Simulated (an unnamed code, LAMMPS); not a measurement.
**Squeezing and shearing glassy 68TiO2-32SiO2 (mol %) (84 atoms)**

How stiff is glassy 68TiO2-32SiO2 (mol %) (84 atoms), and how do its levels respond to strain?

Program: the unnamed code. Level of theory: Kohn-Sham DFT, PBE, PAW (set soft_2), plane waves. Results are calculated unless marked as measured.

## Step 1: Set-up

The cell holds 84 atoms: 19 Ti, 9 Si and 56 O. Its edges and angles: a = 10.322 Å, b = 10.322 Å, c = 10.322 Å, α = 90.0°, β = 90.0°, γ = 90.0°. 84 atoms (19 Ti, 9 Si, 56 O) placed at random at 3.07 g/cm³, melted at 4000 K for 10 ps at fixed volume with the Morse and Coulomb pair potential with partial charges (Pedone, Malavasi, Menziani, Cormack and Segre, J. Phys. Chem. B 110, 11780 (2006)). Quenched from 4000 K to 300 K at 10 K/ps and fixed volume, held 10 ps at zero pressure.

What the set-up can't give: The quench rate of 10 K/ps is many orders above laboratory rates, so the cell is likely richer in defects and strain than a real sample. The starting topology of bonds comes from the classical model, and needn't be the one that DFT or experiment would give. Sampling is at Γ alone.

## Step 2: Single point at the start

A single point comes first, to see the forces before anything moves.

Contents of input.yaml:

```yaml
crystal:
  lattice:
    - [10.32186, 0.0, 0.0]
    - [0.0, 10.32186, 0.0]
    - [0.0, 0.0, 10.32186]
  atoms:
    - { symbol: Ti, position: [0.72758, 0.44657, 0.63149] }
    - { symbol: Ti, position: [0.19778, 0.44008, 0.89855] }
    - { symbol: Ti, position: [0.58882, 0.73543, 0.33492] }
    - { symbol: Ti, position: [0.43357, 0.30709, 0.13866] }
    - { symbol: Ti, position: [0.49871, 0.71523, 0.67019] }
    - { symbol: Ti, position: [0.9774, 0.89282, 0.13668] }
    - { symbol: Ti, position: [0.26521, 0.64492, 0.41366] }
    - { symbol: Ti, position: [0.89763, 0.79262, 0.77324] }
    - { symbol: Ti, position: [0.73044, 0.29808, 0.97163] }
    - { symbol: Ti, position: [0.8348, 0.11979, 0.70434] }
    - { symbol: Ti, position: [0.04859, 0.48464, 0.59774] }
    - { symbol: Ti, position: [0.14672, 0.12041, 0.83905] }
    - { symbol: Ti, position: [0.88093, 0.89061, 0.46958] }
    - { symbol: Ti, position: [0.5876, 0.01773, 0.80519] }
    - { symbol: Ti, position: [0.36779, 0.97937, 0.05475] }
    - { symbol: Ti, position: [0.06186, 0.19421, 0.40118] }
    - { symbol: Ti, position: [0.03843, 0.22848, 0.10428] }
    - { symbol: Ti, position: [0.40419, 0.62838, 0.064] }
    - { symbol: Ti, position: [0.23109, 0.76256, 0.85157] }
    - { symbol: Si, position: [0.70456, 0.58153, 0.93365] }
    - { symbol: Si, position: [0.67218, 0.96695, 0.09469] }
    - { symbol: Si, position: [0.75621, 0.20034, 0.28672] }
    - { symbol: Si, position: [0.30644, 0.9683, 0.3797] }
    - { symbol: Si, position: [0.07046, 0.58529, 0.16947] }
    - { symbol: Si, position: [0.60294, 0.0392, 0.48972] }
    - { symbol: Si, position: [0.36616, 0.23696, 0.7061] }
    - { symbol: Si, position: [0.79859, 0.51072, 0.24606] }
    - { symbol: Si, position: [0.47256, 0.37003, 0.454] }
    - { symbol: O, position: [0.04587, 0.72947, 0.11499] }
    - { symbol: O, position: [0.34624, 0.36012, 0.80498] }
    - { symbol: O, position: [0.55848, 0.63245, 0.97333] }
    - { symbol: O, position: [0.06704, 0.78992, 0.82428] }
    - { symbol: O, position: [0.19081, 0.06843, 0.41085] }
    - { symbol: O, position: [0.79236, 0.28339, 0.64943] }
    - { symbol: O, position: [0.63819, 0.07373, 0.63139] }
    - { symbol: O, position: [0.91779, 0.79013, 0.60149] }
    - { symbol: O, position: [0.95019, 0.89133, 0.31182] }
    - { symbol: O, position: [0.77195, 0.54125, 0.09368] }
    - { symbol: O, position: [0.47182, 0.65102, 0.23479] }
    - { symbol: O, position: [0.76332, 0.35956, 0.26548] }
    - { symbol: O, position: [0.20208, 0.60272, 0.25616] }
    - { symbol: O, position: [0.05461, 0.34086, 0.50103] }
    - { symbol: O, position: [0.98012, 0.13159, 0.79362] }
    - { symbol: O, position: [0.46017, 0.29901, 0.31227] }
    - { symbol: O, position: [0.71477, 0.61962, 0.32806] }
    - { symbol: O, position: [0.35443, 0.80266, 0.01374] }
    - { symbol: O, position: [0.35744, 0.45373, 0.08484] }
    - { symbol: O, position: [0.90716, 0.17434, 0.30251] }
    - { symbol: O, position: [0.95246, 0.54627, 0.26107] }
    - { symbol: O, position: [0.70586, 0.906, 0.45615] }
    - { symbol: O, position: [0.38206, 0.50458, 0.45113] }
    - { symbol: O, position: [0.66088, 0.14711, 0.39735] }
    - { symbol: O, position: [0.09598, 0.45634, 0.75833] }
    - { symbol: O, position: [0.22696, 0.17181, 0.70024] }
    - { symbol: O, position: [0.62087, 0.86907, 0.21261] }
    - { symbol: O, position: [0.41724, 0.28177, 0.56997] }
    - { symbol: O, position: [0.72852, 0.44098, 0.86781] }
    - { symbol: O, position: [0.81384, 0.91759, 0.06555] }
    - { symbol: O, position: [0.69933, 0.11405, 0.16074] }
    - { symbol: O, position: [0.87474, 0.52065, 0.59941] }
    - { symbol: O, position: [0.54906, 0.85654, 0.75056] }
    - { symbol: O, position: [0.23398, 0.98378, 0.90356] }
    - { symbol: O, position: [0.45428, 0.99828, 0.45024] }
    - { symbol: O, position: [0.7073, 0.14834, 0.86636] }
    - { symbol: O, position: [0.14422, 0.59982, 0.52442] }
    - { symbol: O, position: [0.58003, 0.31732, 0.04406] }
    - { symbol: O, position: [0.26258, 0.82039, 0.42375] }
    - { symbol: O, position: [0.11791, 0.27866, 0.2467] }
    - { symbol: O, position: [0.6139, 0.40545, 0.50321] }
    - { symbol: O, position: [0.04295, 0.04504, 0.09774] }
    - { symbol: O, position: [0.36784, 0.15815, 0.07326] }
    - { symbol: O, position: [0.14814, 0.25164, 0.9611] }
    - { symbol: O, position: [0.81433, 0.94017, 0.77588] }
    - { symbol: O, position: [0.79834, 0.68772, 0.86687] }
    - { symbol: O, position: [0.55766, 0.97938, 0.99276] }
    - { symbol: O, position: [0.89069, 0.26931, 0.03372] }
    - { symbol: O, position: [0.90868, 0.05128, 0.53933] }
    - { symbol: O, position: [0.32944, 0.73323, 0.71009] }
    - { symbol: O, position: [0.44915, 0.13035, 0.78556] }
    - { symbol: O, position: [0.52454, 0.73462, 0.49638] }
    - { symbol: O, position: [0.33102, 0.95744, 0.22542] }
    - { symbol: O, position: [0.60061, 0.58499, 0.70007] }
    - { symbol: O, position: [0.2593, 0.6038, 0.92333] }
    - { symbol: O, position: [0.08841, 0.47476, 0.05555] }
kpoints:
  mp_grid: { grid: [1, 1, 1] }
hamiltonian:
  xc: pbe
scf:
  occupations: { method: gaussian, width: 0.025 }
output:
  forces: true
```

Launch:

```sh
$ dft run input.yaml --threads 4 --pin off --max-ram 8192MiB --backend cpu --events-out ev --progress --plain --runs-dir out
```

Numbers of over 12 decimals in the logs are rounded to 6 here.

The log of the run:

```text
Engine: dft, aarch64-unknown-linux-gnu
Pseudopotentials: kind: paw
Pseudopotential: Ti, paw, valence charge 12, recommended cutoff 420 eV (normal), Ti.paw
Pseudopotential: Si, paw, valence charge 4, recommended cutoff 420 eV (normal), Si.paw
Pseudopotential: O, paw, valence charge 6, recommended cutoff 420 eV (normal), O.paw
[... 5 lines on functional and potentials left out ...]
Crystal: 84 atoms, lattice volume = 1099.699 Å³
Basis set: ecut = 420 eV, 21559 PW (Γ), exchange–correlation on 144×144×144 points (8 copies of the dense FFT grid, shifted against one another)
Bands: 384, of which v1, the nominal top of the filled ones, is band 300 counted from 1 (299 counted from 0)
Symmetry: 1 space group operations
Space group: P1 (ITA 1), of the structure as read, at distance tolerance 1.0e-4 Å
k-points: 1
[... 7 lines on functional and potentials left out ...]
Initial density: superposition of atomic densities (neutral atoms: chi_scale 0, normalization atom), corrected by the library's trained network
Initial wavefunctions: pseudopotential atomic-orbital guess
Functional: x = pbe(κ = 0.804, μ = 0.219515), c = pbe(β = 0.066725)
SCF iter   1: F=—  HF=-85087.863259 eV  |F-HF|=—  |Δ(HF+E_count)|=         —  Δρ=4.09e-3  dr2=1.97e-1  ethr=1.77e-3  ⟨swp⟩=6.0  Hψ=1454  notcnv=0  defer=47
preconditioner: auto → Resta (q_TF=auto, 2.466 Å⁻¹)  ε∞=5.9  [insulator: Δε(μ)=2.579 eV  Ē_g=10.759 eV  σ=0.025 eV  W_gap=1.00  n_scr=256 (ndim 8)  ℏωp=23.7 eV  f_vac=0.125  D(μ)=0.00/eV (n_scr^D=0)  ε∞_Penn≈5.9]
SCF iter   2: F=—  HF=-85087.850595 eV  |F-HF|=—  |Δ(HF+E_count)|=   1.27e-2  Δρ=2.26e-3  dr2=4.70e-2  ethr=3.28e-5  ⟨swp⟩=2.0  Hψ=590  notcnv=0  defer=79
SCF iter   3: F=—  HF=-85087.849848 eV  |F-HF|=—  |Δ(HF+E_count)|=   7.47e-4  Δρ=1.14e-3  dr2=1.99e-2  ethr=7.83e-6  ⟨swp⟩=2.0  Hψ=584  notcnv=0  defer=42
automatic band count: iteration 3 solves 347 bands in place of 384: the levels show a gap, and the empty bands left out lie too high to hold charge; the band table lists the bands solved (type scf.n_extra_bands for more)
SCF iter   4: F=—  HF=-85087.849218 eV  |F-HF|=—  |Δ(HF+E_count)|=   6.30e-4  Δρ=4.53e-4  dr2=3.58e-3  ethr=3.31e-6  ⟨swp⟩=2.0  Hψ=583  notcnv=0  defer=42
SCF iter   5: F=—  HF=-85087.848925 eV  |F-HF|=—  |Δ(HF+E_count)|=   2.94e-4  Δρ=2.36e-4  dr2=7.98e-4  ethr=5.96e-7  ⟨swp⟩=2.0  Hψ=603  notcnv=0  defer=42
SCF iter   6: F=—  HF=-85087.848974 eV  |F-HF|=—  |Δ(HF+E_count)|=   4.94e-5  Δρ=1.45e-4  dr2=2.79e-4  ethr=1.33e-7  ⟨swp⟩=2.0  Hψ=603  notcnv=0  defer=42
SCF iter   7: F=—  HF=-85087.848983 eV  |F-HF|=—  |Δ(HF+E_count)|=   8.63e-6  Δρ=5.82e-5  dr2=4.39e-5  ethr=4.65e-8  ⟨swp⟩=2.0  Hψ=589  notcnv=0  defer=42
SCF iter   8: F=—  HF=-85087.850424 eV  |F-HF|=—  |Δ(HF+E_count)|=   1.44e-3  Δρ=2.69e-5  dr2=9.62e-6  ethr=7.32e-9  ⟨swp⟩=2.0  Hψ=639  notcnv=0  defer=42
SCF iter   9: F=—  HF=-85087.850428 eV  |F-HF|=—  |Δ(HF+E_count)|=   4.36e-6  Δρ=1.40e-5  dr2=2.51e-6  ethr=1.60e-9  ⟨swp⟩=2.0  Hψ=492  notcnv=0  defer=42
SCF iter  10: F=—  HF=-85087.850430 eV  |F-HF|=—  |Δ(HF+E_count)|=   1.19e-6  Δρ=6.88e-6  dr2=6.36e-7  ethr=4.18e-10  ⟨swp⟩=2.0  Hψ=492  notcnv=0  defer=42
SCF iter  11: F=—  HF=-85087.850430 eV  |F-HF|=—  |Δ(HF+E_count)|=   1.89e-7  Δρ=3.22e-6  dr2=1.33e-7  ethr=1.06e-10  ⟨swp⟩=2.0  Hψ=569  notcnv=0  defer=42
SCF iter  12: F=-85087.850430 eV  HF=-85087.850430 eV  |F-HF|=1.62e-9  |Δ(HF+E_count)|=   6.10e-8  Δρ=1.71e-6  dr2=3.80e-8  ethr=1.67e-11  ⟨swp⟩=3.0  Hψ=951  notcnv=0
SCF 1 converged in 12 iterations: F = -85087.850430 eV  dr2 = 3.80e-8
  greatest PAW one-centre occupation: 0.999 electrons in one spin orbital (limit 2), on the Ti atom at site 10 (counted from 0), in its partial waves of l = 0
SCF converged after 12 iterations
Free energy (F): -85087.850430 eV
Harris-Foulkes:  -85087.850430 eV  (|F-HF|=1.62e-9)
Internal energy: -85087.850430 eV  (E = F + TS)
E sigma→0 (E₀):  -85087.850430 eV
Fermi energy:    6.096993 eV
--- Per-component energies (eV) ---
  E_band       = -5823.611810
  E_kinetic    = 15468.550598
  E_local      = -50285.719717  (includes V_loc(G=0)·N_el)
  E_nonlocal   = 2971.542921
  E_hartree    = 19648.440474
  E_xc         = -6503.936689
  E_vxc        = -8039.270607  (∫ρ·V_xc dr)
  E_paw        = -33356.514606  (= ΣΔE_a)
  E_vpaw       = -5235.736970  (= ΣTr[D̂ρ^β])
  E_aug_tail   = 0.141493  (compensation charges beyond the density's cutoff)
  E_ewald      = -33030.354903
  E_smearing   = -0.000000  (= −TS)
  E_closure    = 0.000000  (closes the sum)
  Σ components = -85087.850430   (vs F -85087.850430, Δ=0.00e0)
--- Forces (eV/Å), atoms counted from 1 ---
  atom   1  Ti    -2.29363489    -0.33919759     1.48620107
  atom   2  Ti     0.78258946    -1.96493803     0.72487369
  atom   3  Ti     0.19382236     1.52224895    -1.31907521
  atom   4  Ti    -0.38343428    -0.52357243    -0.44652003
  atom   5  Ti     0.65254208    -0.45356611    -1.80877970
  atom   6  Ti    -1.92874358    -0.64902774     1.12762237
  atom   7  Ti     2.37195141    -1.46421291    -0.66931266
  atom   8  Ti    -0.43352250     1.00557049    -0.49821201
  atom   9  Ti     0.24751081    -2.15980200    -0.95253513
  atom  10  Ti    -0.33072344    -0.41977391    -1.22848817
  atom  11  Ti    -1.85058860    -1.28788907    -0.70657514
  atom  12  Ti    -0.71291480    -0.05191320     1.40336270
  atom  13  Ti    -1.30643436     2.20443051     0.26641395
  atom  14  Ti    -0.65612164     1.38982501    -0.79923559
[...]
atom  83  O      0.32473202     0.28415180     0.16937015
  atom  84  O     -0.00440041     0.03647016    -0.28390604
  max |Σ_I F_I| component: 3.05e-5 eV/Å
```

Wall time 12 s (4 threads of Arm Neoverse V2, shared host); peak memory 1.5 GiB.

The column dr2 measures how far the density is from self-consistency, as an energy; F and HF (Harris–Foulkes) agree once it is small.

The r.m.s. force at the start is 1.1 eV/Å.

(Part 1 of 4 ends here.)

[Logs are printed without paths, hosts, clocks, repeated set-up lines and the standing remarks that a program may print on its own settings, such as how far it seeks lower states.]

[Hosts, paths, dates, database ids (printed as entryN), source tags and the programs' standing remarks are cut or masked in the printed files.]
